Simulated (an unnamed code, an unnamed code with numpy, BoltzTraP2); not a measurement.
# MgO: band edges, effective masses and transport, part 2 of 3

Wanted: the gap, valleys, effective masses and constant-relaxation-time transport of MgO.

unnamed code; DFT PBEsol, scalar-relativistic, plane waves, PAW.

So far, gap on the ground-state mesh (eV): step 2 (a first look on a coarse mesh) 3.32; step 3 (relaxing cell and atoms, k-mesh 9×9×6, smearing width 0.02 eV) 3.27; step 6 (k-mesh 9×9×6, smearing width 0.01 eV, other band count) 3.27.

## (7) Boltzmann transport at constant relaxation time

Boltzmann transport with one relaxation time: doping only moves the chemical potential, and τ drops out of the Seebeck and Hall coefficients.

This step: DFT PBEsol, scalar-relativistic, plane waves, PAW (unnamed code with numpy post-processing).

Numbers from this step:

```
hole density-of-states mass at 300 K     : 1.24 m_e, all valleys
electron density-of-states mass at 300 K : 0.349 m_e, all valleys; rough where light
gap used                                 : 3.275 eV
```

Rigid bands, constant relaxation time; rows that the mesh does not resolve are left out; y agrees with x. Transport, by row, the first 40 of 47 rows:

```
T (K)  doping (cm^-3, + holes)  mu - E_VBM (eV)  S x (uV/K)  S z (uV/K)  sigma/tau x (1/(Ω m s))  sigma/tau z (1/(Ω m s))  kappa_e/tau x (W/(m K s))  kappa_e/tau z (W/(m K s))  S² sigma/tau x (W/(m K² s))  S² sigma/tau z (W/(m K² s))  R_H, B along z (cm³/C)  Lorenz number (1e-8 V²/K²)  conductivity mass (m_e)  minority/majority carriers  mean S with tau ~ 1/DOS (uV/K)
  300                 -1.00e21            4.122       -12.8         -12                  5.71e19                  4.85e19                    4.17e14                    3.54e14                       9.33e9                       7.01e9                -0.00625                        2.43                     0.52                    2.00e-71                            -2.9
  300                 -3.00e20            3.696       -25.2       -25.2                  2.06e19                  1.80e19                    1.49e14                    1.30e14                      1.31e10                      1.14e10                 -0.0208                        2.41                    0.428                    9.60e-64                           -12.3
  300                 -1.00e20            3.486       -50.4       -49.7                  7.55e18                  6.65e18                    5.27e13                    4.65e13                      1.91e10                      1.64e10                 -0.0624                        2.33                    0.389                    9.50e-60                           -29.7
  300                 -3.00e19            3.367      -101.7      -100.6                  2.38e18                  2.13e18                    1.53e13                    1.37e13                      2.46e10                      2.15e10                  -0.208                        2.14                    0.368                    3.20e-57                           -66.9
  300                 -1.00e19            3.308      -173.2      -171.4                  8.07e17                  7.31e17                    4.80e12                    4.33e12                      2.42e10                      2.15e10                  -0.624                        1.98                     0.36                    9.20e-56                          -129.2
  300                 -3.00e18            3.266      -267.3      -265.3                  2.44e17                  2.22e17                    1.38e12                    1.25e12                      1.74e10                      1.56e10                   -2.08                        1.89                    0.357                    1.60e-54                          -217.8
  300                 -1.00e18            3.234        -359        -357                  8.14e16                  7.43e16                    4.56e11                    4.11e11                      1.05e10                       9.47e9                   -6.25                        1.86                    0.357                    1.60e-53                          -307.5
  300                 -1.00e17            3.173        -556      -554.1                  8.14e15                  7.44e15                    4.53e10                    4.08e10                       2.52e9                       2.28e9                   -62.5                        1.85                    0.356                    1.80e-51                          -503.5
  300                  1.00e17           0.1513       725.7       709.6                  1.28e15                  5.76e15                     7.55e9                    2.91e10                       6.74e8                       2.90e9                    63.2                        1.77                     1.02                    1.80e-51                             658
  300                  1.00e18           0.0915       527.5       511.5                  1.28e16                  5.75e16                    7.55e10                    2.91e11                       3.56e9                      1.50e10                    6.32                        1.78                     1.02                    1.70e-53                           459.9
  300                  3.00e18           0.0627       433.4       417.3                  3.84e16                  1.72e17                    2.27e11                    8.75e11                       7.21e9                      3.00e10                    2.11                        1.78                     1.02                    1.90e-54                             366
  300                  1.00e19           0.0298       331.6       315.4                  1.28e17                  5.68e17                    7.61e11                    2.92e12                      1.40e10                      5.65e10                   0.633                         1.8                     1.03                    1.60e-55                           264.8
  300                  3.00e19          -0.0032       242.1       225.7                  3.80e17                  1.66e18                    2.32e12                    8.77e12                      2.23e10                      8.47e10                   0.211                        1.85                     1.05                    1.50e-56                           176.9
  300                  1.00e20          -0.0495         155       137.3                  1.24e18                  5.11e18                    8.01e12                    2.90e13                      2.97e10                      9.64e10                  0.0636                        1.98                     1.11                    7.50e-58                            92.7
  300                  3.00e20          -0.1133        96.3        75.6                  3.55e18                  1.28e19                    2.48e13                    8.06e13                      3.29e10                      7.32e10                  0.0213                        2.18                     1.27                    2.10e-59                            37.2
  300                  1.00e21          -0.2254        61.4        37.6                  1.10e19                  2.85e19                    8.37e13                    2.10e14                      4.15e10                      4.03e10                 0.00623                        2.49                     1.67                    8.30e-62                             3.3
  600                 -1.00e21            4.118       -25.1       -23.7                  5.69e19                  4.83e19                    8.23e14                    6.98e14                      3.58e10                      2.71e10                -0.00626                        2.41                    0.522                    3.00e-36                            -7.3
  600                 -3.00e20             3.69       -50.5         -50                  2.04e19                  1.79e19                    2.86e14                    2.49e14                      5.21e10                      4.47e10                 -0.0208                        2.33                    0.432                    4.00e-32                           -26.2
  600                 -1.00e20            3.475       -95.4       -94.4                  7.43e18                  6.54e18                    9.62e13                    8.48e13                      6.76e10                      5.83e10                 -0.0625                        2.16                    0.395                    7.50e-30                           -60.7
  600                 -3.00e19            3.344      -171.2      -169.6                  2.32e18                  2.07e18                    2.76e13                    2.45e13                      6.80e10                      5.94e10                  -0.208                        1.98                    0.378                    3.20e-28                          -125.6
  600                 -1.00e19            3.265        -256      -254.1                  7.84e17                  7.02e17                    8.92e12                    7.94e12                      5.14e10                      4.53e10                  -0.625                        1.89                    0.372                    4.40e-27                          -205.4
  600                 -3.00e18            3.195        -356        -354                  2.36e17                  2.12e17                    2.64e12                    2.35e12                      3.00e10                      2.66e10                   -2.08                        1.86                     0.37                    5.70e-26                          -303.3
  600                 -1.00e18            3.135      -449.5      -447.5                  7.89e16                  7.09e16                    8.76e11                    7.80e11                      1.59e10                      1.42e10                   -6.25                        1.85                     0.37                    5.40e-25                          -396.2
  600                 -1.00e17            3.015      -647.5      -645.4                  7.90e15                  7.10e15                    8.74e10                    7.79e10                       3.31e9                       2.96e9                   -62.5                        1.84                    0.369                    5.50e-23                          -593.8
  600                  1.00e17           0.3652       845.6       812.8                  1.18e15                  4.38e15                    1.76e10                    5.32e10                       8.44e8                       2.90e9                    63.6                        2.18                     1.25                    5.50e-23                           749.1
  600                  1.00e18            0.246       647.3       614.5                  1.18e16                  4.38e16                    1.76e11                    5.32e11                       4.95e9                      1.65e10                    6.36                        2.19                     1.25                    5.50e-25                           550.8
  600                  3.00e18            0.189       552.9       520.1                  3.54e16                  1.31e17                    5.27e11                    1.60e12                      1.08e10                      3.55e10                    2.12                        2.19                     1.26                    6.10e-26                           456.3
  600                  1.00e19           0.1258         450       417.1                  1.18e17                  4.35e17                    1.76e12                    5.33e12                      2.39e10                      7.57e10                   0.636                         2.2                     1.26                    5.40e-27                           353.4
  600                  3.00e19           0.0664       357.9       324.8                  3.52e17                  1.28e18                    5.30e12                    1.60e13                      4.51e10                      1.36e11                   0.212                        2.23                     1.28                    5.70e-28                           260.9
  600                  1.00e20          -0.0044       262.6       229.2                  1.16e18                  4.07e18                    1.79e13                    5.39e13                      7.98e10                      2.14e11                  0.0636                        2.34                     1.32                    4.30e-29                           164.1
  600                  3.00e20          -0.0823       189.2         156                  3.36e18                  1.07e19                    5.48e13                    1.65e14                      1.20e11                      2.62e11                  0.0211                        2.62                     1.45                    3.20e-30                            86.4
  600                  1.00e21          -0.1938       139.1       118.6                  1.03e19                  2.67e19                    1.81e14                    5.58e14                      1.99e11                      3.75e11                 0.00614                        3.24                     1.79                    1.10e-31                            21.8
  900                 -3.00e20            3.679       -74.5       -73.5                  2.02e19                  1.76e19                    4.05e14                    3.51e14                      1.12e11                      9.52e10                 -0.0209                        2.22                    0.437                    2.40e-21                           -40.8
  900                 -1.00e20            3.456      -132.8      -131.7                  7.28e18                  6.40e18                    1.34e14                    1.18e14                      1.28e11                      1.11e11                 -0.0626                        2.04                    0.403                    1.30e-19                             -90
  900                 -3.00e19            3.305      -219.1      -217.5                  2.26e18                  2.00e18                    3.90e13                    3.43e13                      1.08e11                      9.46e10                  -0.209                        1.91                    0.389                    3.00e-18                          -168.9
  900                 -1.00e19            3.202        -308      -306.2                  7.61e17                  6.76e17                    1.28e13                    1.13e13                      7.22e10                      6.34e10                  -0.626                        1.86                    0.384                    3.40e-17                          -254.9
  900                 -3.00e18            3.103      -409.6      -407.8                  2.29e17                  2.04e17                    3.81e12                    3.37e12                      3.85e10                      3.39e10                   -2.09                        1.84                    0.383                    4.10e-16                          -355.4
  900                 -1.00e18            3.015      -503.7      -501.8                  7.65e16                  6.81e16                    1.27e12                    1.12e12                      1.94e10                      1.71e10                   -6.26                        1.84                    0.382                    3.80e-15                          -449.1
  900                 -1.00e17            2.836      -701.8      -699.9                  7.66e15                  6.82e15                    1.27e11                    1.12e11                       3.77e9                       3.34e9                   -62.6                        1.83                    0.382                    3.80e-13                            -647
  900                  1.00e17           0.6188       951.2       925.5                  1.02e15                  3.26e15                    2.61e10                    9.33e10                       9.23e8                       2.79e9                    64.3                        3.05                      1.6                    3.80e-13                           816.4
```

Mean of the diagonal. Seebeck coefficient against p-type doping:

```csv
p-type doping (cm^-3),300 K (μV/K),600 K (μV/K),900 K (μV/K)
1.0e17,720,835,943
1.0e18,522,636,744
3.0e18,428,542,650
1.0e19,326,439,547
3.0e19,237,347,454
1.0e20,149,252,356
3.0e20,89.4,178,276
1.0e21,53.5,132,211
```

The density of states has structure finer than the step of the table below, so its rows give means over 0.2 eV, whole bins alone (the curve runs from -1.5 to 4.74 eV). Peaks (eV: height): -1.30: 4.06, -1.14: 4.46, -0.54: 5.67.

Density of states against energy, zero at the valence-band maximum; means over each step:

```
energy (eV)  density of states (states/eV/cell)
       -1.4                                3.30
       -1.2                                3.38
       -1.0                                3.75
       -0.8                                5.03
       -0.6                                5.27
       -0.4                                3.08
       -0.2                               0.337
        0.0                              0.0489
        0.2                                   0
        0.4                                   0
        0.6                                   0
        0.8                                   0
        1.0                                   0
        1.2                                   0
        1.4                                   0
        1.6                                   0
        1.8                                   0
        2.0                                   0
        2.2                                   0
        2.4                                   0
        2.6                                   0
        2.8                                   0
        3.0                                   0
        3.2                             0.00100
        3.4                              0.0231
        3.6                              0.0430
        3.8                              0.0620
        4.0                              0.0811
        4.2                               0.104
        4.4                               0.129
        4.6                               0.156
```

Settings: bands on 21×21×14 points, 2408 star functions (5 a point), sums on 120×120×88; no shift of the gap.

The thermal density-of-states mass of electrons, 0.35 mₑ, agrees with 0.34 mₑ from the curvature and the valley count.

Measured cost of this study's runs, whether or not they are used above (MgO, 4 atoms), all on 2 threads of Arm Neoverse N1, shared host:

| program | run | level | k-mesh | cutoff | dense mesh | runs | wall time |
| --- | --- | --- | --- | --- | --- | --- | --- |
| unnamed code | SCF | PBEsol | 6×6×4 | 420 eV | – | 1 | 0.97 s |
| unnamed code | cell relaxation | PBEsol | 9×9×6 | 420 eV | – | 2 | 4.3 to 13 s each |
| unnamed code | SCF, dense-mesh levels and bands, from a saved state | PBEsol | 9×9×6 | 420 eV | 15×15×10 to 21×21×14 | 2 | 7.7 to 14 s each |
| unnamed code | SCF and states at listed k-points, from a saved state | PBEsol | 9×9×6 | 420 eV | – | 1 | 6.3 s |
| BoltzTraP2 | BoltzTraP2 interpolation and integration | PBEsol | – | – | 21×21×14 | 1 | 7.3 s |
| unnamed code | SCF and states at listed k-points | PBEsol | 6×6×4 | 420 eV | – | 4 | 1.4 to 1.5 s each |
| unnamed code | relaxation of atoms and states at listed k-points | PBEsol | 6×6×4 | 420 eV | – | 2 | 8.5 to 8.8 s each |
| unnamed code | DFPT phonons | PBEsol | 9×9×6 | 420 eV | – | 1 | 2 min |
| unnamed code | SCF | – | 9×9×6 | 500 eV | – | 1 | 5.9 s |
| unnamed code | SCF (altered settings) | – | 9×9×6 | 500 eV | – | 1 | 5.4 s |
| unnamed code | SCF, dense-mesh levels and bands, from a saved state | – | 9×9×6 | 500 eV | 18×18×12 | 1 | 20 s |
| unnamed code | SCF and states at listed k-points, from a saved state | – | 9×9×6 | 500 eV | – | 1 | 12 s |
| BoltzTraP2 | BoltzTraP2 interpolation and integration | – | – | – | 18×18×12 | 1 | 8.4 s |
| unnamed code | SCF | LDA | 9×9×6 | 420 eV | – | 2 | 2 to 2.1 s each |
| unnamed code | SCF, dense-mesh levels and bands, from a saved state | LDA | 9×9×6 | 420 eV | 21×21×14 | 1 | 14 s |
| unnamed code | SCF and states at listed k-points, from a saved state | LDA | 9×9×6 | 420 eV | – | 1 | 6.3 s |
| BoltzTraP2 | BoltzTraP2 interpolation and integration | LDA | – | – | 21×21×14 | 1 | 8.5 s |
| unnamed code | SCF, dense-mesh levels and bands, from a saved state (altered settings) | PBEsol | 9×9×6 | 120 eV to 420 eV | 6×6×4 to 15×15×10 | 2 | 2.2 to 3.8 s each |
| unnamed code | SCF (altered settings) | PBEsol | 9×9×6 | 120 eV | – | 1 | 0.88 s |
| unnamed code | SCF and states at listed k-points, from a saved state (altered settings) | PBEsol | 9×9×6 | 120 eV | – | 3 | 0.85 to 1.8 s each |

(Part 2 of 3 ends here.)

[Launcher and loader lines and one remark on files are left out of these logs.]

[Logs are printed without paths, hosts, clocks, repeated set-up lines and the standing remarks that a program may print on its own settings, such as how far it seeks lower states.]

[Hosts, paths, dates, database ids (printed as entryN), source tags and the programs' standing remarks are cut or masked in the printed files.]
